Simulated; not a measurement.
## H_O (0) in a 96-atom cell of SiO2 (P4_2/mnm)

How does the lattice of SiO2 (P4_2/mnm) respond to H_O at charge 0, and which states lie at the filling edge? The model is a cell of 96 host atoms with 1 O taken out and 1 H put in.

Program: an electronic-structure code. Level of theory: plane-wave PAW DFT, r2SCAN; relaxation and single points of a defect supercell. Results are calculated unless marked as measured.

## Step 1: Set-up

The cell holds 96 atoms: 32 Si, 63 O and 1 H. Its edges and angles: a = 9.926 Å, b = 9.926 Å, c = 11.836 Å, α = 53.4°, β = 53.4°, γ = 73.2°. It derives from SiO2 (space group P4_2/mnm). Nearest the centre at fractional (0.528, 0.722, 0.375): H81 at 0.00 Å, Si74 at 1.76 Å, Si85 at 1.76 Å, Si28 at 1.81 Å, O83 at 2.30 Å, O44 at 2.53 Å, O53 at 2.53 Å, O30 at 2.53 Å.

Known beforehand: the electronic dielectric constant, (3.41, 3.41, 3.58), and the static one, (11.60, 11.60, 9.01), computed on the host (DFPT, PBEsol, on the r2SCAN cell), and a cell off the functional's own equilibrium shifts the ionic part.

The cell's shortest repeat is 9.9 Å.

The total moment is held at 1 μB.

## Step 2: Relaxation, r2SCAN

Each atom starts 0.05 Å or so off its site in a random direction: a symmetric start keeps its symmetry, and would miss off-centre moves and Jahn–Teller distortions. Forces are taken at one point at (¼, ¼, ¼). The electron count is odd, so at least one spin is unpaired; this run locks the moment at 1 μB.

Input file q0_M1.relax/input.yaml:

```yaml
crystal:
  lattice:
    - [0.0, 4.18479536, 2.66840475]
    - [4.18479536, 0.0, 2.66840475]
    - [4.18479536, 4.18479536, 0.0]
  atoms:
    - { symbol: Si, position: [0.0, 0.0, 0.0] }
    - { symbol: Si, position: [0.5, 0.5, 0.5] }
    - { symbol: Si, position: [0.25, 0.25, 0.25] }
    - { symbol: Si, position: [0.75, 0.75, 0.75] }
    - { symbol: O, position: [0.0, 0.0, 0.30610335] }
    - { symbol: O, position: [0.5, 0.5, 0.80610335] }
    - { symbol: O, position: [0.0, 0.0, 0.69389665] }
    - { symbol: O, position: [0.5, 0.5, 0.19389665] }
    - { symbol: O, position: [0.05610335, 0.44389665, 0.75] }
    - { symbol: O, position: [0.55610335, 0.94389665, 0.25] }
    - { symbol: O, position: [0.44389665, 0.05610335, 0.75] }
    - { symbol: O, position: [0.94389665, 0.55610335, 0.25] }
  supercell: [2, 2, 2]
  defects: [{ substitution: { at: 80, symbol: H } }]
basis:
  ecutwfc: 500
  xc_grid: 2
hamiltonian:
  xc: r2scan
  pseudopotentials: { kind: paw, paw: { folder: soft_1 } }
kpoints:
  mp_grid: { grid: [1, 1, 1], shift: [0.25, 0.25, 0.25] }
magnetization:
  spin_polarized: true
  initial_magnetization: 1
  spin_locking: { lock_magnetization: hard }
scf:
  occupations: { method: fixed }
  max_iter: 60
output:
  forces: true
  charged_corrections: { epsilon: [3.41, 3.41, 3.58], static_epsilon: [11.6, 11.6, 9.01] }
relax:
  f_tol: 0.02
  max_steps: 80
  random_displacement: { amplitude: 0.05, seed: 785 }
checkpoint:
  write: "../q0_M1.relax.run"
  compress: false
  write_wavefunctions: true
  write_every: 100000
```

The run is started by

```bash
dft run input.yaml --threads 8 --pin off --max-ram 22609MiB --backend cpu --events-out ev --progress --plain --runs-dir out
```

Numbers of over 12 decimals in the logs are rounded to 6 here.

Log:

```text
[... repeated set-up lines and file paths are left out, and long positions are rounded to six places ...]
Warning: This run holds its total moment fixed (magnetization.spin_locking.lock_magnetization: hard) and mixes its density by anderson or broyden (scf.mixing.algorithm, typed or taken by auto). [...]
Engine: dft, aarch64-unknown-linux-gnu
Pseudopotentials: kind: paw
Pseudopotential: Si, paw, valence charge 4, recommended cutoff 500 eV (meta_gga), soft_1/Si.paw
Pseudopotential: O, paw, valence charge 6, recommended cutoff 500 eV (meta_gga), soft_1/O.paw
Pseudopotential: H, paw, valence charge 1, recommended cutoff 500 eV (meta_gga), soft_1/H.paw
Functional definition: r2SCAN
  parameter k0 = 0.174
  parameter k1 = 0.065
  parameter a1 = 4.9479
  exchange = r2scan_x(k0 = k0, k1 = k1, a1 = a1)
  correlation = r2scan_c
Crystal: 96 atoms, lattice volume = 747.688 Å³
Basis set: ecut = 500 eV, 18959 PW (Γ), exchange–correlation on 150×150×180 points (8 copies of the dense FFT grid, shifted against one another)
Bands: 350, of which v1, the nominal top of the filled ones, is band 254 counted from 1 (253 counted from 0)
Symmetry: 1 space group operations
k-points: 1
Non-local potential: Si, projectors of the file, l = 0: 2, l = 1: 2, l = 2: 1
Non-local potential: O, projectors of the file, l = 0: 2, l = 1: 2, l = 2: 1
Non-local potential: H, projectors of the file, l = 0: 2, l = 1: 1
PAW form: soft (Blöchl's): semilocal exchange-correlation on the pseudo side does not see the compensation charge
PAW frozen core: Si, regenerated for the run's functional (the file was generated under x = pbe(κ = 0.804, μ = 0.219515), c = pbe(β = 0.066725))
PAW frozen core: O, regenerated for the run's functional (the file was generated under x = pbe(κ = 0.804, μ = 0.219515), c = pbe(β = 0.066725))
PAW one-centre angular grid: Si, 302 points (default); XC on 160 Gauss nodes
PAW one-centre angular grid: O, 302 points (default); XC on 160 Gauss nodes
PAW one-centre angular grid: H, 302 points (default); XC on 160 Gauss nodes
Initial density: superposition of atomic densities (chi_scale 0.1, normalization cell, long waves kept (reshape's long-wave potential 0.23 eV rms))
Starting moments: Σ|m| = 1 μB on 96 of 96 sites
Initial wavefunctions: pseudopotential atomic-orbital guess
Functional: x = r2scan, c = r2scan; τ floored in thin density (d = 2e-4 eV/Å³)
SCF iter   1: F=—  HF=-56405.033078 eV  |F-HF|=—  |Δ(HF+E_count)|=         —  Δρ=7.35e-2 (↑7.31e-2 ↓7.35e-2)  dr2=1.34e2  dr2_τ=4.38e0  dr2_m=1.62e-1  M=1.000 μB ∫|m|=1.029 μB  β_m=1.20  ethr=3.10e-3  ⟨swp⟩=5.0  Hψ=2270  notcnv=0  defer=188
preconditioner: auto → Resta (q_TF=auto, 2.557 Å⁻¹)  ε∞=3.1  [insulator: Δε(μ)=0.218 eV  Ē_g=20.899 eV  n_scr=200 (ndim 8)  ℏωp=30.6 eV  f_vac=0.000  ε∞_Penn≈3.1]
spin=Collinear: Resta preconditioning applied to the charge; magnetization (m = ρ↑ − ρ↓) channel mixes plain (no charge-response kernel on spin).
SCF iter   2: F=—  HF=-56387.838637 eV  |F-HF|=—  |Δ(HF+E_count)|=    1.72e1  Δρ=4.02e-2 (↑3.98e-2 ↓4.02e-2)  dr2=4.03e1  dr2_τ=4.19e-1  dr2_m=5.09e-3  M=1.000 μB ∫|m|=1.209 μB  β_m=1.20  ethr=3.10e-3  ⟨swp⟩=3.5  Hψ=1229  notcnv=0  defer=188  κ⁻¹=1.0e0(r=1)
SCF iter   3: F=—  HF=-56386.416165 eV  |F-HF|=—  |Δ(HF+E_count)|=    1.42e0  Δρ=1.90e-2 (↑1.88e-2 ↓1.90e-2)  dr2=4.69e0  dr2_τ=9.58e-2  dr2_m=5.04e-3  M=1.000 μB ∫|m|=1.201 μB  β_m=1.20  ethr=3.10e-3  ⟨swp⟩=3.0  Hψ=1113  notcnv=0  defer=189  κ⁻¹=5.8e-2(r=2)
SCF iter   4: F=—  HF=-56387.192905 eV  |F-HF|=—  |Δ(HF+E_count)|=   7.77e-1  Δρ=1.20e-2 (↑1.20e-2 ↓1.19e-2)  dr2=1.50e0  dr2_τ=4.30e-2  dr2_m=9.30e-4  M=1.000 μB ∫|m|=1.153 μB  β_m=1.20  ethr=9.25e-4  ⟨swp⟩=2.0  Hψ=622  notcnv=0  defer=188  κ⁻¹=7.4e-3(r=3)
SCF iter   5: F=—  HF=-56387.520248 eV  |F-HF|=—  |Δ(HF+E_count)|=   3.27e-1  Δρ=1.85e-3 (↑1.85e-3 ↓1.45e-3)  dr2=5.05e-2  dr2_τ=1.06e-3  dr2_m=1.82e-3  M=1.000 μB ∫|m|=1.136 μB  β_m=1.20  ethr=2.95e-4  ⟨swp⟩=3.5  Hψ=1048  notcnv=0  defer=189  κ⁻¹=2.8e-4(r=4)
SCF iter   6: F=—  HF=-56387.530836 eV  |F-HF|=—  |Δ(HF+E_count)|=   1.06e-2  Δρ=1.64e-3 (↑1.64e-3 ↓9.77e-4)  dr2=4.93e-2  dr2_τ=4.56e-4  dr2_m=1.47e-3  M=1.000 μB ∫|m|=1.139 μB  β_m=1.20  ethr=9.96e-6  ⟨swp⟩=3.5  Hψ=902  notcnv=0  defer=189  κ⁻¹=8.2e-5(r=5)
SCF iter   7: F=—  HF=-56387.531018 eV  |F-HF|=—  |Δ(HF+E_count)|=   1.82e-4  Δρ=1.64e-3 (↑1.64e-3 ↓9.60e-4)  dr2=5.08e-2  dr2_τ=4.17e-4  dr2_m=1.43e-3  M=1.000 μB ∫|m|=1.139 μB  β_m=1.20  ethr=9.72e-6  ⟨swp⟩=2.5  Hψ=520  notcnv=0  defer=189  κ⁻¹=4.3e-7(r=6)
SCF iter   8: F=—  HF=-56387.532182 eV  |F-HF|=—  |Δ(HF+E_count)|=   1.16e-3  Δρ=1.74e-3 (↑1.74e-3 ↓9.71e-4)  dr2=5.56e-2  dr2_τ=4.52e-4  dr2_m=1.88e-3  M=1.000 μB ∫|m|=1.140 μB  β_m=1.20  ethr=9.72e-6  ⟨swp⟩=3.0  Hψ=523  notcnv=0  defer=189  κ⁻¹=4.3e-7(r=7)
SCF iter   9: F=—  HF=-56387.511296 eV  |F-HF|=—  |Δ(HF+E_count)|=   2.09e-2  Δρ=1.63e-3 (↑1.63e-3 ↓5.18e-4)  dr2=2.96e-2  dr2_τ=3.10e-4  dr2_m=5.63e-3  M=1.000 μB ∫|m|=1.158 μB  β_m=1.20  ethr=9.72e-6  ⟨swp⟩=6.0  Hψ=1416  notcnv=0  defer=189  κ⁻¹=3.0e-7(r=8)
SCF iter  10: F=—  HF=-56387.523653 eV  |F-HF|=—  |Δ(HF+E_count)|=   1.24e-2  Δρ=7.09e-4 (↑7.09e-4 ↓2.80e-4)  dr2=6.19e-3  dr2_τ=6.21e-5  dr2_m=1.07e-3  M=1.000 μB ∫|m|=1.148 μB  β_m=1.20  ethr=5.84e-6  ⟨swp⟩=5.0  Hψ=1044  notcnv=0  defer=189  κ⁻¹=7.1e-7(r=8)
SCF iter  11: F=—  HF=-56387.528411 eV  |F-HF|=—  |Δ(HF+E_count)|=   4.76e-3  Δρ=2.99e-4 (↑2.99e-4 ↓1.39e-4)  dr2=1.06e-3  dr2_τ=1.05e-5  dr2_m=2.00e-4  M=1.000 μB ∫|m|=1.146 μB  β_m=1.20  ethr=1.22e-6  ⟨swp⟩=4.0  Hψ=1261  notcnv=0  defer=189  κ⁻¹=8.3e-6(r=8)
SCF iter  12: F=—  HF=-56387.529382 eV  |F-HF|=—  |Δ(HF+E_count)|=   9.72e-4  Δρ=1.91e-4 (↑1.91e-4 ↓6.46e-5)  dr2=5.04e-4  dr2_τ=4.06e-6  dr2_m=5.38e-5  M=1.000 μB ∫|m|=1.142 μB  β_m=1.20  ethr=2.09e-7  ⟨swp⟩=4.0  Hψ=1404  notcnv=0  defer=189  κ⁻¹=1.2e-5(r=8)
SCF iter  13: F=—  HF=-56387.529490 eV  |F-HF|=—  |Δ(HF+E_count)|=   1.08e-4  Δρ=8.14e-5 (↑8.14e-5 ↓3.70e-5)  dr2=9.23e-5  dr2_τ=7.31e-7  dr2_m=9.25e-6  M=1.000 μB ∫|m|=1.140 μB  β_m=1.20  ethr=9.95e-8  ⟨swp⟩=3.0  Hψ=1071  notcnv=0  defer=189  κ⁻¹=5.0e-5(r=8)
SCF iter  14: F=—  HF=-56387.529527 eV  |F-HF|=—  |Δ(HF+E_count)|=   3.65e-5  Δρ=2.25e-5 (↑2.25e-5 ↓1.65e-5)  dr2=1.25e-5  dr2_τ=8.85e-8  dr2_m=2.19e-7  M=1.000 μB ∫|m|=1.139 μB  β_m=1.20  ethr=1.82e-8  ⟨swp⟩=3.0  Hψ=1400  notcnv=0  defer=189  κ⁻¹=1.5e-5(r=8)
SCF iter  15: F=—  HF=-56387.529527 eV  |F-HF|=—  |Δ(HF+E_count)|=   3.58e-7  Δρ=1.38e-5 (↑1.38e-5 ↓8.57e-6)  dr2=2.87e-6  dr2_τ=2.18e-8  dr2_m=2.41e-7  M=1.000 μB ∫|m|=1.139 μB  β_m=1.20  ethr=1.97e-9  ⟨swp⟩=4.0  Hψ=1665  notcnv=0  κ⁻¹=8.6e-6(r=8)
[...]
SCF iter   1: F=—  HF=-56391.341950 eV  |F-HF|=—  |Δ(HF+E_count)|=         —  Δρ=1.12e-4 (↑1.12e-4 ↓1.04e-4)  dr2=2.63e-4  dr2_τ=3.68e-4  dr2_m=3.18e-6  M=1.000 μB ∫|m|=1.106 μB  β_m=1.20  ethr=3.05e-7  ⟨swp⟩=4.5  Hψ=1369  notcnv=0  defer=189
SCF iter   2: F=—  HF=-56391.342023 eV  |F-HF|=—  |Δ(HF+E_count)|=   7.29e-5  Δρ=8.07e-5 (↑8.07e-5 ↓7.89e-5)  dr2=1.42e-4  dr2_τ=9.02e-7  dr2_m=3.80e-7  M=1.000 μB ∫|m|=1.106 μB  β_m=1.20  ethr=5.19e-8  ⟨swp⟩=2.0  Hψ=1057  notcnv=0  defer=182  κ⁻¹=1.0e0(r=1)
SCF iter   3: F=—  HF=-56391.341986 eV  |F-HF|=—  |Δ(HF+E_count)|=   3.70e-5  Δρ=3.80e-5 (↑3.79e-5 ↓3.80e-5)  dr2=3.03e-5  dr2_τ=2.89e-7  dr2_m=3.87e-8  M=1.000 μB ∫|m|=1.106 μB  β_m=1.20  ethr=2.80e-8  ⟨swp⟩=2.0  Hψ=890  notcnv=0  defer=182  κ⁻¹=1.1e-1(r=2)
SCF iter   4: F=—  HF=-56391.342692 eV  |F-HF|=—  |Δ(HF+E_count)|=   7.06e-4  Δρ=1.60e-5 (↑1.30e-5 ↓1.60e-5)  dr2=3.67e-6  dr2_τ=4.53e-8  dr2_m=8.64e-8  M=1.000 μB ∫|m|=1.106 μB  β_m=1.20  ethr=5.98e-9  ⟨swp⟩=2.5  Hψ=900  notcnv=0  defer=182  κ⁻¹=3.5e-3(r=3)
SCF iter   5: F=—  HF=-56391.342694 eV  |F-HF|=—  |Δ(HF+E_count)|=   1.66e-6  Δρ=6.20e-6 (↑6.20e-6 ↓5.59e-6)  dr2=6.77e-7  dr2_τ=1.03e-8  dr2_m=1.89e-8  M=1.000 μB ∫|m|=1.106 μB  β_m=1.20  ethr=7.25e-10  ⟨swp⟩=2.5  Hψ=950  notcnv=0  defer=182  κ⁻¹=3.5e-4(r=4)
SCF iter   6: F=—  HF=-56391.342694 eV  |F-HF|=—  |Δ(HF+E_count)|=   6.77e-8  Δρ=3.59e-6 (↑3.59e-6 ↓3.51e-6)  dr2=2.78e-7  dr2_τ=3.18e-9  dr2_m=2.00e-9  M=1.000 μB ∫|m|=1.106 μB  β_m=1.20  ethr=1.34e-10  ⟨swp⟩=2.5  Hψ=899  notcnv=0  defer=182  κ⁻¹=1.8e-4(r=5)
SCF iter   7: F=—  HF=-56391.342694 eV  |F-HF|=—  |Δ(HF+E_count)|=   8.69e-9  Δρ=1.43e-6 (↑1.43e-6 ↓1.33e-6)  dr2=2.42e-8  dr2_τ=5.62e-10  dr2_m=4.04e-9  M=1.000 μB ∫|m|=1.106 μB  β_m=1.20  ethr=1.97e-11  ⟨swp⟩=2.0  Hψ=2114  notcnv=0  κ⁻¹=4.7e-5(r=6)
SCF iter   8: F=—  HF=-56391.342694 eV  |F-HF|=—  |Δ(HF+E_count)|=   2.48e-8  Δρ=8.14e-7 (↑8.14e-7 ↓5.87e-7)  dr2=8.42e-9  dr2_τ=1.48e-10  dr2_m=1.08e-9  M=1.000 μB ∫|m|=1.106 μB  β_m=1.20  ethr=4.77e-12  ⟨swp⟩=3.5  Hψ=1596  notcnv=0  κ⁻¹=1.1e-5(r=7)
SCF iter   9: F=-56391.342694 eV  HF=-56391.342694 eV  |F-HF|=8.29e-10  |Δ(HF+E_count)|=   5.54e-9  Δρ=3.75e-7 (↑3.75e-7 ↓3.34e-7)  dr2=2.14e-9  dr2_τ=4.68e-11  dr2_m=6.99e-11  M=1.000 μB ∫|m|=1.106 μB  ethr=1.66e-12  ⟨swp⟩=3.5  Hψ=1588  notcnv=0
SCF 8 converged in 9 iterations: F = -56391.342694 eV  dr2 = 2.14e-9
relax step   8: F+E_penalty+E_count = -56391.34269398 eV  Δ(F+E_penalty+E_count) = -3.293e-4 eV  max|allowed force component| = 6.625e-3 eV/Å  Δτ_max = 0.0033 Å  (9 SCF iters, accepted)
NSCF: frozen V_eff on 1 k-points
the band table was solved once a step of the walk had ended and its energy, with any forces and stress, was formed, with the checks that follow a solve (3626 applications of the Hamiltonian). They found nothing against the state; [...]
iter 1 solved again at ethr=1.00e-12 eV; its pass at ethr=3.10e-3 eV (dr2=2.16e-9 eV) is discarded
SCF iter   1: F=—  HF=-56391.342694 eV  |F-HF|=—  |Δ(HF+E_count)|=         —  Δρ=3.75e-7 (↑3.75e-7 ↓3.34e-7)  dr2=2.14e-9  dr2_τ=4.67e-11  dr2_m=7.05e-11  M=1.000 μB ∫|m|=1.106 μB  β_m=1.20  ethr=1.00e-12  ⟨swp⟩=2.0  Hψ=2440  notcnv=0
SCF iter   2: F=-56391.342694 eV  HF=-56391.342694 eV  |F-HF|=3.86e-10  |Δ(HF+E_count)|=  7.06e-10  Δρ=2.69e-7 (↑2.69e-7 ↓2.42e-7)  dr2=1.33e-9  dr2_τ=2.38e-11  dr2_m=1.09e-11  M=1.000 μB ∫|m|=1.106 μB  ethr=1.00e-12  ⟨swp⟩=2.5  Hψ=1086  notcnv=0
SCF 9 converged in 2 iterations: F = -56391.342694 eV  dr2 = 1.33e-9
NSCF: frozen V_eff on 1 k-points
the band table was solved once a step of the walk had ended and its energy, with any forces and stress, was formed, with the checks that follow a solve (2255 applications of the Hamiltonian). They found nothing against the state; [...]
SCF converged after 2 iterations
Stability not checked: this state was not tested for a lower state beside it, because the mixer in use, unlike msr1, does not test its closes by its own steps (another_mixer; see scf.mixing.algorithm and scf.lower_state_search)
Magnetization: 1.0000 μB (254.0000 up, 253.0000 down)
Absolute magnetization: 1.1090 μB (∫|ρ↑−ρ↓|, with the PAW one-centre terms)
Spin contamination: 0.0055 ħ² per cell (⟨S²⟩ above its minimum at these occupations)
Per-site moments (μB) at R_I (Å): [(0.000110142, 0.727098), (-5.861826478429894e-6, 0.721910), (-2.1688761725219336e-7, 0.727300), [... 93 left out ...]
Free energy (F): -56391.342694 eV
Harris-Foulkes:  -56391.342694 eV  (|F-HF|=3.86e-10)
Internal energy: -56391.342694 eV  (E = F + TS)
E sigma→0 (E₀):  -56391.342694 eV
Fermi energy:    13.482012 (↑ 13.482012, ↓ 9.857777) eV
--- Per-component energies (eV) ---
  E_band       = 624.427138
  E_kinetic    = 12537.060848
  E_local      = -19437.800599  (includes V_loc(G=0)·N_el)
  E_nonlocal   = 3877.180991
  E_hartree    = 7200.036969
  E_xc         = -6289.927712
  E_vxc        = -8266.165660  (∫ρ·V_xc dr)
  E_paw        = -27034.136363  (= ΣΔE_a)
  E_vpaw       = -2977.209154  (= ΣTr[D̂ρ^β])
  E_aug_tail   = 0.019710  (compensation charges beyond the density's cutoff)
  E_vtau       = 491.267003  (kinetic-family band-sum trace: ∫τ·v_τ [+ j·A + Jᵃ·Aᵃ] dr)
  E_ewald      = -27239.318388
  E_core_change = -4.458150  (= ΣΔE_core)
  E_smearing   = -0.000000  (= −TS)
  E_closure    = -0.000000  (closes the sum)
  Σ components = -56391.342694   (vs F -56391.342694, Δ=0.00e0)
--- Forces (eV/Å), atoms counted from 1 ---
  atom   1  Si    -0.00030045    -0.00012022     0.00067447
  atom   2  Si     0.00040042    -0.00162034    -0.00060454
  [... 25 atoms left out ...]
  atom  28  Si     0.00068345     0.00033655    -0.00019616
  [... 1 atom left out ...]
  atom  30  O      0.00251739     0.00142527     0.00229113
  [... 22 atoms left out ...]
  atom  53  O      0.00135049     0.00172560     0.00048524
  [... 20 atoms left out ...]
  atom  74  Si    -0.00359754     0.00221157    -0.00518670
  [... 3 atoms left out ...]
  atom  78  O      0.00432874    -0.00066155     0.00141091
  atom  79  O     -0.00483649     0.00114531    -0.00073606
  atom  80  O      0.00000156    -0.00031333     0.00078445
  atom  81  H      0.00040401     0.00130629     0.00266085
  [... 1 atom left out ...]
  atom  83  O     -0.00063103    -0.00076533     0.00237060
  [... 1 atom left out ...]
  atom  85  Si    -0.00158747     0.00065215     0.00141340
  [... 11 atoms left out ...]
  max |Σ_I F_I| component: 7.07e-4 eV/Å
--- Band table (eV) ---
  k-point 0 ↑: bands = ["-13.4127", "-12.7236", "-12.5157", "-12.4676", [... 342 left out ...] "23.8271", "23.8464", "23.8864", "23.9343"]
  k-point 0 ↓: bands = ["-13.4063", "-12.7192", "-12.5067", "-12.4602", [... 342 left out ...] "23.8450", "23.8660", "23.9103", "23.9531"]
--- Relaxed structure (8 steps of the walk, 8 accepted, 0 SCFs on fresh bases) ---
  F+E_penalty+E_count = -56391.34269398 eV   max|allowed force component| = 6.625e-3 eV/Å
  atoms:
    - { symbol: Si, position: [-0.001219, -0.000848, 0.001180] }
    - { symbol: Si, position: [0.251093, 0.251405, 0.248891] }
    [... 25 atoms left out ...]
    - { symbol: Si, position: [0.366808, 0.882568, 0.375436] }
    [... 1 atom left out ...]
    - { symbol: O, position: [0.243532, 0.751451, 0.404675] }
    [... 22 atoms left out ...]
    - { symbol: O, position: [0.498165, 0.005637, 0.150176] }
    [... 20 atoms left out ...]
    - { symbol: Si, position: [0.753671, 0.740584, 0.253016] }
    [... 3 atoms left out ...]
    - { symbol: O, position: [0.747087, 0.748277, 0.404389] }
    - { symbol: O, position: [0.501099, 0.502451, 0.346434] }
    - { symbol: O, position: [0.747028, 0.748288, 0.100635] }
    - { symbol: H, position: [0.496986, 0.752096, 0.375548] }
    [... 1 atom left out ...]
    - { symbol: O, position: [0.730970, 0.518428, 0.375430] }
    [... 1 atom left out ...]
    - { symbol: Si, position: [0.508831, 0.495848, 0.497789] }
    [... 11 atoms left out ...]
```

Wall time 4.1 min (8 threads of Arm Neoverse V2, shared host); peak memory 4.2 GiB.

Relaxation path:

```csv
step,energy less that of the first step (eV),largest force component (eV/Å)
1,0.0000,3.2970
2,-2.1923,2.2081
3,-3.5132,0.6131
4,-3.6955,0.6317
5,-3.7772,0.5561
6,-3.8073,0.1020
7,-3.8128,0.0396
8,-3.8132,0.0066
```

The atoms that moved most (Å, from the sites as typed, ahead of the random displacement, the mean shift of all atoms taken out):

```csv
atom,dx,dy,dz,length
H81,0.255,-0.256,-0.002,0.361
O83,-0.079,0.079,0.000,0.112
Si28,0.065,-0.065,0.000,0.092
Si74,-0.056,0.056,-0.028,0.083
Si85,-0.055,0.055,0.028,0.083
Si52,-0.046,0.046,0.000,0.064
O30,0.024,-0.041,-0.024,0.053
O55,0.040,-0.023,0.023,0.052
```

The largest force component ends at 0.0066 eV/Å, within the tolerance of 0.02 eV/Å. The energy fell by 3.81 eV, counted from the randomly displaced start.

Neighbours of H81 at the end:

```csv
atom,distance (Å)
Si28,1.543
Si85,2.054
Si74,2.057
O44,2.328
O30,2.328
O53,2.329
O55,2.330
O22,2.665
O82,2.669
O89,2.684
O79,2.684
O80,2.686
O78,2.687
```

(Part 1 of 2 ends here.)

[Logs are printed without paths, hosts, clocks, repeated set-up lines and the standing remarks that a program may print on its own settings, such as how far it seeks lower states.]

[Hosts, paths, dates, database ids (printed as entryN), source tags and the programs' standing remarks are cut or masked in the printed files.]

[A defect's name tells the site on which it was built; relaxed atoms can leave that site.]

[For some hosts the program warned that the k-mesh of the response run may be too coarse for force constants and the static dielectric constant; such warnings are not shown here.]
